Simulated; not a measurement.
**Electron–phonon scattering in Nb2InC (P6_3/mmc)**

Wanted: the electron–phonon coupling λ, α²F(ω) and the phonon-limited resistivity of Nb2InC (P6_3/mmc), on meshes from cheap to dear.

Method: DFT PBEsol, scalar-relativistic, plane waves, PAW; PAW set soft_1.

## (1) The structure

Symmetry: P6_3/mmc, No. 194, hexagonal system. Conventional cell: a = 3.194 Å, b = 3.194 Å, c = 14.454 Å, α = 90.00°, β = 90.00°, γ = 120.00°. Nearest to Nb lie 3 C at 2.20 Å and 3 Nb at 3.03 Å and 3 In at 3.03 Å. In has 6 Nb at 3.03 Å and 6 In at 3.19 Å nearest. Nearest to C lie 6 Nb at 2.20 Å. Farther neighbours are not listed.

## (2) Relaxing cell and atoms

The structure is brought to rest under this functional.

The input, input.yaml:

```yaml
crystal:
  lattice:
    - [3.1937601701, 0.0, 0.0]
    - [-1.596880085, 2.7658774409, 0.0]
    - [0.0, 0.0, 14.45404753]
  atoms:
    - { symbol: Nb, position: [0.66666667, 0.33333333, 0.91669271] }
    - { symbol: Nb, position: [0.33333333, 0.66666667, 0.08330729] }
    - { symbol: Nb, position: [0.33333333, 0.66666667, 0.41669271] }
    - { symbol: Nb, position: [0.66666667, 0.33333333, 0.58330729] }
    - { symbol: In, position: [0.66666667, 0.33333333, 0.25] }
    - { symbol: In, position: [0.33333333, 0.66666667, 0.75] }
    - { symbol: C, position: [0.0, 0.0, 0.0] }
    - { symbol: C, position: [0.0, 0.0, 0.5] }
kpoints:
  mp_grid: { grid: [9, 9, 2] }
hamiltonian:
  xc: pbesol
  pseudopotentials: { kind: paw, paw: { folder: soft_1 }, xc_functional: pbe }
scf:
  occupations: { method: gaussian, width: 0.1 }
output:
  forces: true
  stress: true
  eigenvalues: true
relax:
  adjacent_minimum: "off"
  f_tol: 0.005
  max_steps: 80
  cell: { stress_tol: 0.05 }
```

Launch:

```
dft run input.yaml --threads 8 --pin off --max-ram 20480MiB --backend cpu --events-out ev --progress --plain --runs-dir out
```

Numbers of over 12 decimals in the logs are rounded to 6 here.

Log:

```text
Engine: dft, aarch64-unknown-linux-gnu
Pseudopotentials: kind: paw
Pseudopotential: Nb, paw, valence charge 13, recommended cutoff 420 eV (normal), soft_1/Nb.paw
Pseudopotential: In, paw, valence charge 13, recommended cutoff 420 eV (normal), soft_1/In.paw
Pseudopotential: C, paw, valence charge 4, recommended cutoff 420 eV (normal), soft_1/C.paw
Functional definition: PBEsol
  exchange = pbesol_x
  correlation = pbesol_c
Crystal: 8 atoms, lattice volume = 127.681 Å³
Basis set: ecut = 420 eV, 2545 PW (Γ), exchange–correlation on 48×48×200 points (8 copies of the dense FFT grid, shifted against one another)
Bands: 52, of which v1, the nominal top of the filled ones, is band 43 counted from 1 (42 counted from 0)
Symmetry: 24 space group operations
Space group: P63/mmc (ITA 194), of the structure as read, at distance tolerance 5.0e-5 Å
k-points: 24 of 162
Non-local potential: Nb, projectors of the file, l = 0: 3, l = 1: 2, l = 2: 2, l = 3: 1
Non-local potential: In, projectors of the file, l = 0: 2, l = 1: 2, l = 2: 2, l = 3: 1
Non-local potential: C, projectors of the file, l = 0: 2, l = 1: 2, l = 2: 1
PAW form: soft (Blöchl's): semilocal exchange-correlation on the pseudo side does not see the compensation charge
PAW frozen core: Nb, regenerated for the run's functional, and the local potential with it (the file was generated under x = pbe(κ = 0.804, μ = 0.219515), c = pbe(β = 0.066725))
PAW frozen core: In, regenerated for the run's functional, and the local potential with it (the file was generated under x = pbe(κ = 0.804, μ = 0.219515), c = pbe(β = 0.066725))
PAW frozen core: C, regenerated for the run's functional, and the local potential with it (the file was generated under x = pbe(κ = 0.804, μ = 0.219515), c = pbe(β = 0.066725))
PAW one-centre angular grid: Nb, 590 points (default); XC on 64 Gauss nodes
PAW one-centre angular grid: In, 590 points (default); XC on 64 Gauss nodes
PAW one-centre angular grid: C, 110 points (default); XC on 64 Gauss nodes
Initial density: superposition of atomic densities (chi_scale 0.1, normalization cell, long waves kept (reshape's long-wave potential 0.20 eV rms))
Initial wavefunctions: pseudopotential atomic-orbital guess
Functional: x = pbesol(κ = 0.804, μ = 0.123457), c = pbesol(β = 0.046)
SCF iter   1: F=—  HF=-29535.165369 eV  |F-HF|=—  |Δ(HF+E_count)|=         —  Δρ=9.46e-2  dr2=1.77e1  ethr=3.10e-3  ⟨swp⟩=6.0  Hψ=4931  notcnv=0
preconditioner: auto → Resta (q_TF=auto, 2.554 Å⁻¹)  ε∞=6.6  [insulator: Δε(μ)=0.134 eV  Ē_g=10.250 eV  σ=0.100 eV  W_gap=0.66  n_scr=40 (ndim 8)  ℏωp=24.1 eV  f_vac=0.000  D(μ)=2.13/eV (n_scr^D=6)  ε∞_Penn≈6.6]
SCF iter   2: F=—  HF=-29531.027738 eV  |F-HF|=—  |Δ(HF+E_count)|=    4.14e0  Δρ=3.97e-2  dr2=2.66e0  ethr=3.10e-3  ⟨swp⟩=2.9  Hψ=2496  notcnv=0  defer=72
SCF iter   3: F=—  HF=-29530.308554 eV  |F-HF|=—  |Δ(HF+E_count)|=   7.19e-1  Δρ=1.01e-2  dr2=8.20e-2  ethr=3.10e-3  ⟨swp⟩=2.3  Hψ=1854  notcnv=0  defer=71
SCF iter   4: F=—  HF=-29530.296830 eV  |F-HF|=—  |Δ(HF+E_count)|=   1.17e-2  Δρ=1.45e-3  dr2=2.81e-3  ethr=9.53e-5  ⟨swp⟩=2.2  Hψ=1864  notcnv=0  defer=71
SCF iter   5: F=—  HF=-29530.296483 eV  |F-HF|=—  |Δ(HF+E_count)|=   3.47e-4  Δρ=3.50e-4  dr2=1.17e-4  ethr=3.27e-6  ⟨swp⟩=2.0  Hψ=1826  notcnv=0  defer=71
SCF iter   6: F=—  HF=-29530.296494 eV  |F-HF|=—  |Δ(HF+E_count)|=   1.08e-5  Δρ=7.79e-5  dr2=5.47e-6  ethr=1.36e-7  ⟨swp⟩=2.1  Hψ=1991  notcnv=0  defer=71
SCF iter   7: F=—  HF=-29530.296511 eV  |F-HF|=—  |Δ(HF+E_count)|=   1.67e-5  Δρ=1.60e-5  dr2=3.40e-7  ethr=6.36e-9  ⟨swp⟩=2.0  Hψ=1840  notcnv=0  defer=71
SCF iter   8: F=-29530.296510 eV  HF=-29530.296510 eV  |F-HF|=3.87e-9  |Δ(HF+E_count)|=   3.47e-8  Δρ=2.70e-6  dr2=8.12e-9  ethr=1.16e-10  ⟨swp⟩=10.9  Hψ=5282  notcnv=0
SCF 1 converged in 8 iterations: F = -29530.296510 eV  dr2 = 8.12e-9
  greatest PAW one-centre occupation: 0.998 electrons in one spin orbital (limit 2), on the Nb atom at site 3 (counted from 0), in its partial waves of l = 0
relax step   1: F+E_penalty+E_count = -29530.29651047 eV  Δ(F+E_penalty+E_count) = +0.000e0 eV  max|allowed force component| = 5.511e-1 eV/Å  Δτ_max = 0.0000 Å  P = -6.443 GPa  Ω = 127.681 Å³  (8 SCF iters, dr2 threshold 1.00e-7 eV, accepted)
Crystal: 8 atoms, lattice volume = 119.405 Å³
Basis set: ecut = 420 eV, 2339 PW (Γ), exchange–correlation on 48×48×200 points (8 copies of the dense FFT grid, shifted against one another)
Initial density: handed on by an earlier stage of this run
Initial wavefunctions: those handed on with the density
iter 1 solved again at ethr=2.06e-4 eV; its pass at ethr=3.10e-3 eV (dr2=1.77e-1 eV) is discarded
SCF iter   1: F=—  HF=-29530.338866 eV  |F-HF|=—  |Δ(HF+E_count)|=         —  Δρ=9.06e-3  dr2=1.81e-1  ethr=2.06e-4  ⟨swp⟩=1.0  Hψ=5729  notcnv=0
preconditioner: auto → Kerker (q_TF=auto, 2.583 Å⁻¹)  [metal: Δε(μ)=0.065 eV  Ē_g=10.062 eV  σ=0.100 eV  W_gap=0.34  n_scr=40 (ndim 8)  ℏωp=25.0 eV  f_vac=0.000  D(μ)=1.38/eV (n_scr^D=6)]
SCF iter   2: F=—  HF=-29530.310938 eV  |F-HF|=—  |Δ(HF+E_count)|=   2.79e-2  Δρ=3.94e-3  dr2=4.58e-2  ethr=2.06e-4  ⟨swp⟩=2.0  Hψ=1495  notcnv=0
SCF iter   3: F=—  HF=-29530.303342 eV  |F-HF|=—  |Δ(HF+E_count)|=   7.60e-3  Δρ=7.88e-4  dr2=3.45e-3  ethr=5.32e-5  ⟨swp⟩=2.0  Hψ=1585  notcnv=0
SCF iter   4: F=—  HF=-29530.302771 eV  |F-HF|=—  |Δ(HF+E_count)|=   5.70e-4  Δρ=1.58e-4  dr2=1.25e-4  ethr=4.01e-6  ⟨swp⟩=2.0  Hψ=1503  notcnv=0
SCF iter   5: F=—  HF=-29530.302762 eV  |F-HF|=—  |Δ(HF+E_count)|=   9.22e-6  Δρ=5.89e-5  dr2=9.83e-6  ethr=1.46e-7  ⟨swp⟩=2.1  Hψ=1892  notcnv=0
SCF iter   6: F=-29530.302760 eV  HF=-29530.302760 eV  |F-HF|=2.42e-7  |Δ(HF+E_count)|=   2.24e-6  Δρ=1.86e-5  dr2=4.84e-7  ethr=9.30e-10  ⟨swp⟩=4.6  Hψ=5251  notcnv=0
SCF 2 converged in 6 iterations: F = -29530.302760 eV  dr2 = 4.84e-7
relax step   2: F+E_penalty+E_count = -29530.30275977 eV  Δ(F+E_penalty+E_count) = -6.249e-3 eV  max|allowed force component| = 3.138e-2 eV/Å  Δτ_max = 0.0057 Å  P = +6.904 GPa  Ω = 119.405 Å³  energy of the carried Pulay correction = +3.190e-3 eV  (6 SCF iters, dr2 threshold 8.00e-7 eV, accepted)
Crystal: 8 atoms, lattice volume = 123.977 Å³
Basis set: ecut = 420 eV, 2399 PW (Γ), exchange–correlation on 48×48×200 points (8 copies of the dense FFT grid, shifted against one another)
iter 1 solved again at ethr=3.14e-5 eV; its pass at ethr=3.10e-3 eV (dr2=2.70e-2 eV) is discarded
SCF iter   1: F=—  HF=-29530.394588 eV  |F-HF|=—  |Δ(HF+E_count)|=         —  Δρ=4.09e-3  dr2=2.75e-2  ethr=3.14e-5  ⟨swp⟩=1.0  Hψ=5945  notcnv=0
preconditioner: auto → Resta (q_TF=auto, 2.567 Å⁻¹)  ε∞=7.1  [insulator: Δε(μ)=0.105 eV  Ē_g=9.949 eV  σ=0.100 eV  W_gap=0.54  n_scr=40 (ndim 8)  ℏωp=24.5 eV  f_vac=0.000  D(μ)=1.46/eV (n_scr^D=6)  ε∞_Penn≈7.1]
SCF iter   2: F=—  HF=-29530.389149 eV  |F-HF|=—  |Δ(HF+E_count)|=   5.44e-3  Δρ=1.65e-3  dr2=3.47e-3  ethr=3.14e-5  ⟨swp⟩=2.0  Hψ=1502  notcnv=0
SCF iter   3: F=—  HF=-29530.388489 eV  |F-HF|=—  |Δ(HF+E_count)|=   6.60e-4  Δρ=4.43e-4  dr2=1.80e-4  ethr=4.03e-6  ⟨swp⟩=2.0  Hψ=1542  notcnv=0
SCF iter   4: F=—  HF=-29530.388483 eV  |F-HF|=—  |Δ(HF+E_count)|=   6.13e-6  Δρ=5.08e-5  dr2=2.63e-6  ethr=2.09e-7  ⟨swp⟩=2.9  Hψ=2192  notcnv=0
iter 5 did not close the SCF: its close was put off for the readings that it lacked (scf_convergence_deferred on its scf_iter line)
SCF iter   5: F=-29530.388483 eV  HF=-29530.388483 eV  |F-HF|=1.71e-7  |Δ(HF+E_count)|=   2.12e-7  Δρ=1.22e-5  dr2=1.88e-7  ethr=3.05e-9  ⟨swp⟩=2.0  Hψ=1888  notcnv=0
SCF iter   6: F=-29530.388483 eV  HF=-29530.388483 eV  |F-HF|=1.60e-10  |Δ(HF+E_count)|=   6.42e-8  Δρ=2.93e-6  dr2=7.62e-9  ethr=2.19e-10  ⟨swp⟩=2.5  Hψ=4064  notcnv=0
SCF 3 converged in 6 iterations: F = -29530.388483 eV  dr2 = 7.62e-9
relax step   3: F+E_penalty+E_count = -29530.38848268 eV  Δ(F+E_penalty+E_count) = -8.572e-2 eV  max|allowed force component| = 5.495e-2 eV/Å  Δτ_max = 0.0160 Å  P = -0.270 GPa  Ω = 123.977 Å³  energy of the carried Pulay correction = +1.402e-3 eV  (6 SCF iters, dr2 threshold 8.00e-7 eV, accepted)
[...]
relax step   4: F+E_penalty+E_count = -29530.38969890 eV  Δ(F+E_penalty+E_count) = -1.216e-3 eV  max|allowed force component| = 2.307e-2 eV/Å  Δτ_max = 0.0033 Å  P = -0.092 GPa  Ω = 123.729 Å³  energy of the carried Pulay correction = +1.497e-3 eV  (6 SCF iters, dr2 threshold 6.22e-7 eV, accepted)
[...]
relax step   5: F+E_penalty+E_count = -29530.38975882 eV  Δ(F+E_penalty+E_count) = -5.992e-5 eV  max|allowed force component| = 6.611e-4 eV/Å  Δτ_max = 0.0007 Å  P = -0.004 GPa  Ω = 123.703 Å³  energy of the carried Pulay correction = +1.507e-3 eV  (6 SCF iters, dr2 threshold 6.08e-8 eV, accepted)
Basis set: ecut = 420 eV, 2399 PW (Γ), exchange–correlation on 48×48×192 points (8 copies of the dense FFT grid, shifted against one another)
Initial wavefunctions: pseudopotential atomic-orbital guess (no wavefunctions were taken with the density)
iter 1 solved again at ethr=9.23e-9 eV; its pass at ethr=3.10e-3 eV (dr2=7.94e-6 eV) is discarded
SCF iter   1: F=—  HF=-29530.388386 eV  |F-HF|=—  |Δ(HF+E_count)|=         —  Δρ=5.03e-5  dr2=4.61e-7  ethr=9.23e-9  ⟨swp⟩=3.6  Hψ=8604  notcnv=0
preconditioner: auto → Kerker (q_TF=auto, 2.568 Å⁻¹)  [metal: Δε(μ)=0.073 eV  Ē_g=9.952 eV  σ=0.100 eV  W_gap=0.38  n_scr=40 (ndim 8)  ℏωp=24.5 eV  f_vac=0.000  D(μ)=1.41/eV (n_scr^D=6)]
SCF iter   2: F=—  HF=-29530.388452 eV  |F-HF|=—  |Δ(HF+E_count)|=   6.50e-5  Δρ=2.64e-5  dr2=1.16e-7  ethr=5.36e-10  ⟨swp⟩=2.0  Hψ=1705  notcnv=0
SCF iter   3: F=—  HF=-29530.388452 eV  |F-HF|=—  |Δ(HF+E_count)|=   1.29e-7  Δρ=4.43e-6  dr2=6.93e-9  ethr=1.35e-10  ⟨swp⟩=3.0  Hψ=2508  notcnv=0
SCF iter   4: F=—  HF=-29530.388452 eV  |F-HF|=—  |Δ(HF+E_count)|=   2.03e-9  Δρ=3.46e-7  dr2=2.90e-10  ethr=8.06e-12  ⟨swp⟩=2.0  Hψ=1526  notcnv=0
iter 5 did not close the SCF: its close was put off for the readings that it lacked (scf_convergence_deferred on its scf_iter line)
SCF iter   5: F=-29530.388452 eV  HF=-29530.388452 eV  |F-HF|=3.64e-11  |Δ(HF+E_count)|=  5.09e-11  Δρ=9.65e-8  dr2=3.33e-11  ethr=1.00e-12  ⟨swp⟩=1.3  Hψ=1264  notcnv=0
SCF iter   6: F=-29530.388452 eV  HF=-29530.388452 eV  |F-HF|=0.00e0  |Δ(HF+E_count)|=    0.00e0  Δρ=2.04e-8  dr2=6.92e-13  ethr=1.00e-12  ⟨swp⟩=3.1  Hψ=3490  notcnv=0
SCF 6 converged in 6 iterations: F = -29530.388452 eV  dr2 = 6.92e-13
relax step   6: F+E_penalty+E_count = -29530.38845165 eV  Δ(F+E_penalty+E_count) = +1.307e-3 eV  max|allowed force component| = 5.441e-4 eV/Å  Δτ_max = 0.0000 Å  P = -0.017 GPa  Ω = 123.703 Å³  stress off target by 2.01e-2 GPa  SCF on the basis re-selected at this cell (its energy is not comparable with the rows above)  (6 SCF iters)
basis re-selected at this cell: Δ(F+E_penalty+E_count) = +1.307e-3 eV, ΔP = -0.013 GPa vs the last step (what re-selecting the basis moved, of the pressure what is left beyond the Pulay correction that the steps carried, after the strain that the cell walked since its last selection, with what the two solves' SCF thresholds leave and, on support functions, any second-order correction that the steps lacked; it is no measure of the basis error at this ecutwfc). The dense FFT grid was sized anew with the basis: this SCF ran on 24×24×96 points, the steps before it on 24×24×100, so part of this shift can come from that change (see relax.cell in the input reference). [rest of the remark cut]
SCF converged after 6 iterations
Free energy (F): -29530.388452 eV
Harris-Foulkes:  -29530.388452 eV  (|F-HF|=0.00e0)
Internal energy: -29530.381409 eV  (E = F + TS)
E sigma→0 (E₀):  -29530.384930 eV
Entropy (-TS):   -0.007043 eV (-0.880 meV/atom)
Fermi energy:    16.531333 eV
--- Per-component energies (eV) ---
  E_band       = -209.046914
  E_kinetic    = 2108.225883
  E_local      = -4645.211526  (includes V_loc(G=0)·N_el)
  E_nonlocal   = 1084.266973
  E_hartree    = 1694.190179
  E_xc         = -1041.582993
  E_vxc        = -1103.473533  (∫ρ·V_xc dr)
  E_paw        = -20570.790764  (= ΣΔE_a)
  E_vpaw       = -1041.235517  (= ΣTr[D̂ρ^β])
  E_aug_tail   = 0.000458  (compensation charges beyond the density's cutoff)
  E_ewald      = -8160.748464
  E_core_change = 1.268846  (= ΣΔE_core)
  E_smearing   = -0.007043  (= −TS)
  E_closure    = -0.000000  (closes the sum)
  Σ components = -29530.388452   (vs F -29530.388452, Δ=0.00e0)
--- Forces (eV/Å), atoms counted from 1 ---
  atom   1  Nb     0.00000000    -0.00000000     0.00054414
  atom   2  Nb     0.00000000     0.00000000    -0.00054414
  atom   3  Nb     0.00000000     0.00000000     0.00054414
  atom   4  Nb    -0.00000000    -0.00000000    -0.00054414
  atom   5  In     0.00000000     0.00000000     0.00000000
  atom   6  In    -0.00000000    -0.00000000     0.00000000
  atom   7  C     -0.00000000     0.00000000     0.00000000
  atom   8  C     -0.00000000    -0.00000000     0.00000000
  max |Σ_I F_I| component: 7.40e-17 eV/Å
--- Stress (GPa, compression-positive) ---
       -0.020071      -0.000000       0.000000
       -0.000000      -0.020071       0.000000
        0.000000       0.000000      -0.011981
  P = ⅓ Tr σ = -0.0174 GPa (-0.174 kbar)
--- Band table (eV; the first three rows and the last of 24) ---
  k-point 0: bands = [... 39 lower, 15.6183, 15.9348, 15.9348, 15.9416, 15.9416, 17.4043, 17.4043, 17.5195, ... 5 higher]
  k-point 1: bands = [... 39 lower, 15.5495, 15.9384, 15.9384, 15.9384, 15.9384, 17.4604, 17.4604, 17.4604, ... 5 higher]
  k-point 2: bands = [... 39 lower, 15.4713, 15.5683, 15.7751, 16.1569, 16.1722, 16.8046, 17.2095, 17.2792, ... 5 higher]
  k-point 23: bands = [... 39 lower, 14.3696, 15.1126, 15.1126, 15.7968, 15.7968, 16.9287, 16.9287, 18.3915, ... 5 higher]
--- Relaxed structure (5 steps of the walk, 5 accepted, 1 SCFs on fresh bases) ---
  F+E_penalty+E_count = -29530.38845165 eV   max|allowed force component| = 5.441e-4 eV/Å   (the final SCF, on the basis selected at the relaxed cell)
  cell:  # Å, volume = 123.7026 Å³
    - [3.154859, -2.8515943245490665e-11, 0.0]
    - [-1.577429, 2.732188, 0.0]
    - [0.0, 0.0, 14.351204]
  atoms:
    - { symbol: Nb, position: [0.666667, 0.333333, 0.917226] }
    - { symbol: Nb, position: [0.333333, 0.666667, 0.082774] }
    - { symbol: Nb, position: [0.333333, 0.666667, 0.417226] }
    - { symbol: Nb, position: [0.666667, 0.333333, 0.582774] }
    - { symbol: In, position: [0.666667, 0.333333, 0.25] }
    - { symbol: In, position: [0.333333, 0.666667, 0.750000] }
    - { symbol: C, position: [0, 0, 0] }
    - { symbol: C, position: [0, 0, 0.5] }
```

Run time: 9 s. Hardware: 8 threads of Arm Neoverse V1, shared host; peak memory 0.7 GiB; 63 s of CPU time.

Step by step:

```
step  energy less that of the first step (eV)  largest force component (eV/Å)  pressure (GPa)  volume (Å³)
   1                                   0.0000                          0.5511           -6.44       127.68
   2                                  -0.0062                          0.0314            6.90       119.40
   3                                  -0.0920                          0.0549           -0.27       123.98
   4                                  -0.0932                          0.0231           -0.09       123.73
   5                                  -0.0932                          0.0007            0.00       123.70
  6*                                  -0.0919                          0.0005           -0.02       123.70
```

Relaxation steps marked * repeat the geometry before them on a plane-wave basis chosen anew for their cell, so energy and pressure can jump there.

The run keeps the 24 symmetry operations that it works with, so distortions that break them were not tested.

```
conventional cell, symmetrised  before   after  change
                         a (Å)   3.194   3.155  -1.2 %
                         b (Å)   3.194   3.155  -1.2 %
                         c (Å)  14.454  14.351  -0.7 %
              volume (Å³/atom)   15.96   15.46  -3.1 %
```

Numbers from this step:

```yaml
pressure: -0.01737 GPa
volume_per_atom: 15.46 Å³/atom
metallic_on_mesh: yes
gap_on_the_k_mesh: 0 eV
```

The largest force is now 5.4e-4 eV/Å and the largest stress component 0.020 GPa.

## (3) Relaxing tightly for phonons

Phonons are second derivatives about the minimum, so the remaining forces must be small: the thresholds are tightened.

The input, input.yaml:

```yaml
crystal:
  lattice:
    - [3.1548589648, 0.0, 0.0]
    - [-1.5774294824, 2.7321880089, 0.0]
    - [0.0, 0.0, 14.3512039653]
  atoms:
    - { symbol: Nb, position: [0.6666666667, 0.3333333333, 0.9172263315] }
    - { symbol: Nb, position: [0.3333333333, 0.6666666667, 0.0827736685] }
    - { symbol: Nb, position: [0.3333333333, 0.6666666667, 0.4172263315] }
    - { symbol: Nb, position: [0.6666666667, 0.3333333333, 0.5827736685] }
    - { symbol: In, position: [0.6666666667, 0.3333333333, 0.25] }
    - { symbol: In, position: [0.3333333333, 0.6666666667, 0.75] }
    - { symbol: C, position: [0.0, 0.0, 0.0] }
    - { symbol: C, position: [0.0, 0.0, 0.5] }
kpoints:
  mp_grid: { grid: [9, 9, 2] }
hamiltonian:
  xc: pbesol
  pseudopotentials: { kind: paw, paw: { folder: soft_1 }, xc_functional: pbe }
scf:
  occupations: { method: methfessel_paxton, width: 0.2 }
output:
  forces: true
  stress: true
  eigenvalues: true
relax:
  adjacent_minimum: "off"
  f_tol: 0.001
  max_steps: 60
  cell: { stress_tol: 0.01 }
```

Log:

```text
[the first part of the log is left out]
  atom   2  Nb     0.00000000     0.00000000    -0.00029385
  atom   3  Nb     0.00000000     0.00000000     0.00029385
  atom   4  Nb    -0.00000000    -0.00000000    -0.00029385
  atom   5  In    -0.00000000    -0.00000000    -0.00000000
  atom   6  In     0.00000000     0.00000000     0.00000000
  atom   7  C     -0.00000000     0.00000000     0.00000000
  atom   8  C     -0.00000000    -0.00000000     0.00000000
  max |Σ_I F_I| component: 7.40e-17 eV/Å
--- Stress (GPa, compression-positive) ---
[...]
cell:  # Å, volume = 123.6744 Å³
    - [3.154551, 0.0, 0.0]
    - [-1.577275, 2.731921, 0.0]
    - [0.0, 0.0, 14.350735]
  atoms:
    - { symbol: Nb, position: [0.666667, 0.333333, 0.917219] }
    - { symbol: Nb, position: [0.333333, 0.666667, 0.082781] }
    - { symbol: Nb, position: [0.333333, 0.666667, 0.417219] }
    - { symbol: Nb, position: [0.666667, 0.333333, 0.582781] }
    - { symbol: In, position: [0.666667, 0.333333, 0.25] }
    - { symbol: In, position: [0.333333, 0.666667, 0.750000] }
    - { symbol: C, position: [0, 0, 0.0] }
    - { symbol: C, position: [0, 0, 0.5] }
[key lines of the parts left out:]
P = ⅓ Tr σ = -0.0014 GPa (-0.014 kbar)
```

Run time: 5.7 s. Hardware: 8 threads; peak memory 0.69 GiB; 40 s of CPU time.

Little changed from the start: no atom moved by 0.005 Å and no cell edge by 0.1 %.

Numbers from this step:

```
pressure : -0.001405 GPa
```

The largest force is now 2.9e-4 eV/Å and the largest stress component 0.0020 GPa, small enough for phonons.

(Part 1 of 3 ends here.)

[Logs are printed without paths, hosts, clocks, repeated set-up lines and the standing remarks that a program may print on its own settings, such as how far it seeks lower states.]

[Hosts, paths, dates, database ids (printed as entryN), source tags and the programs' standing remarks are cut or masked in the printed files.]
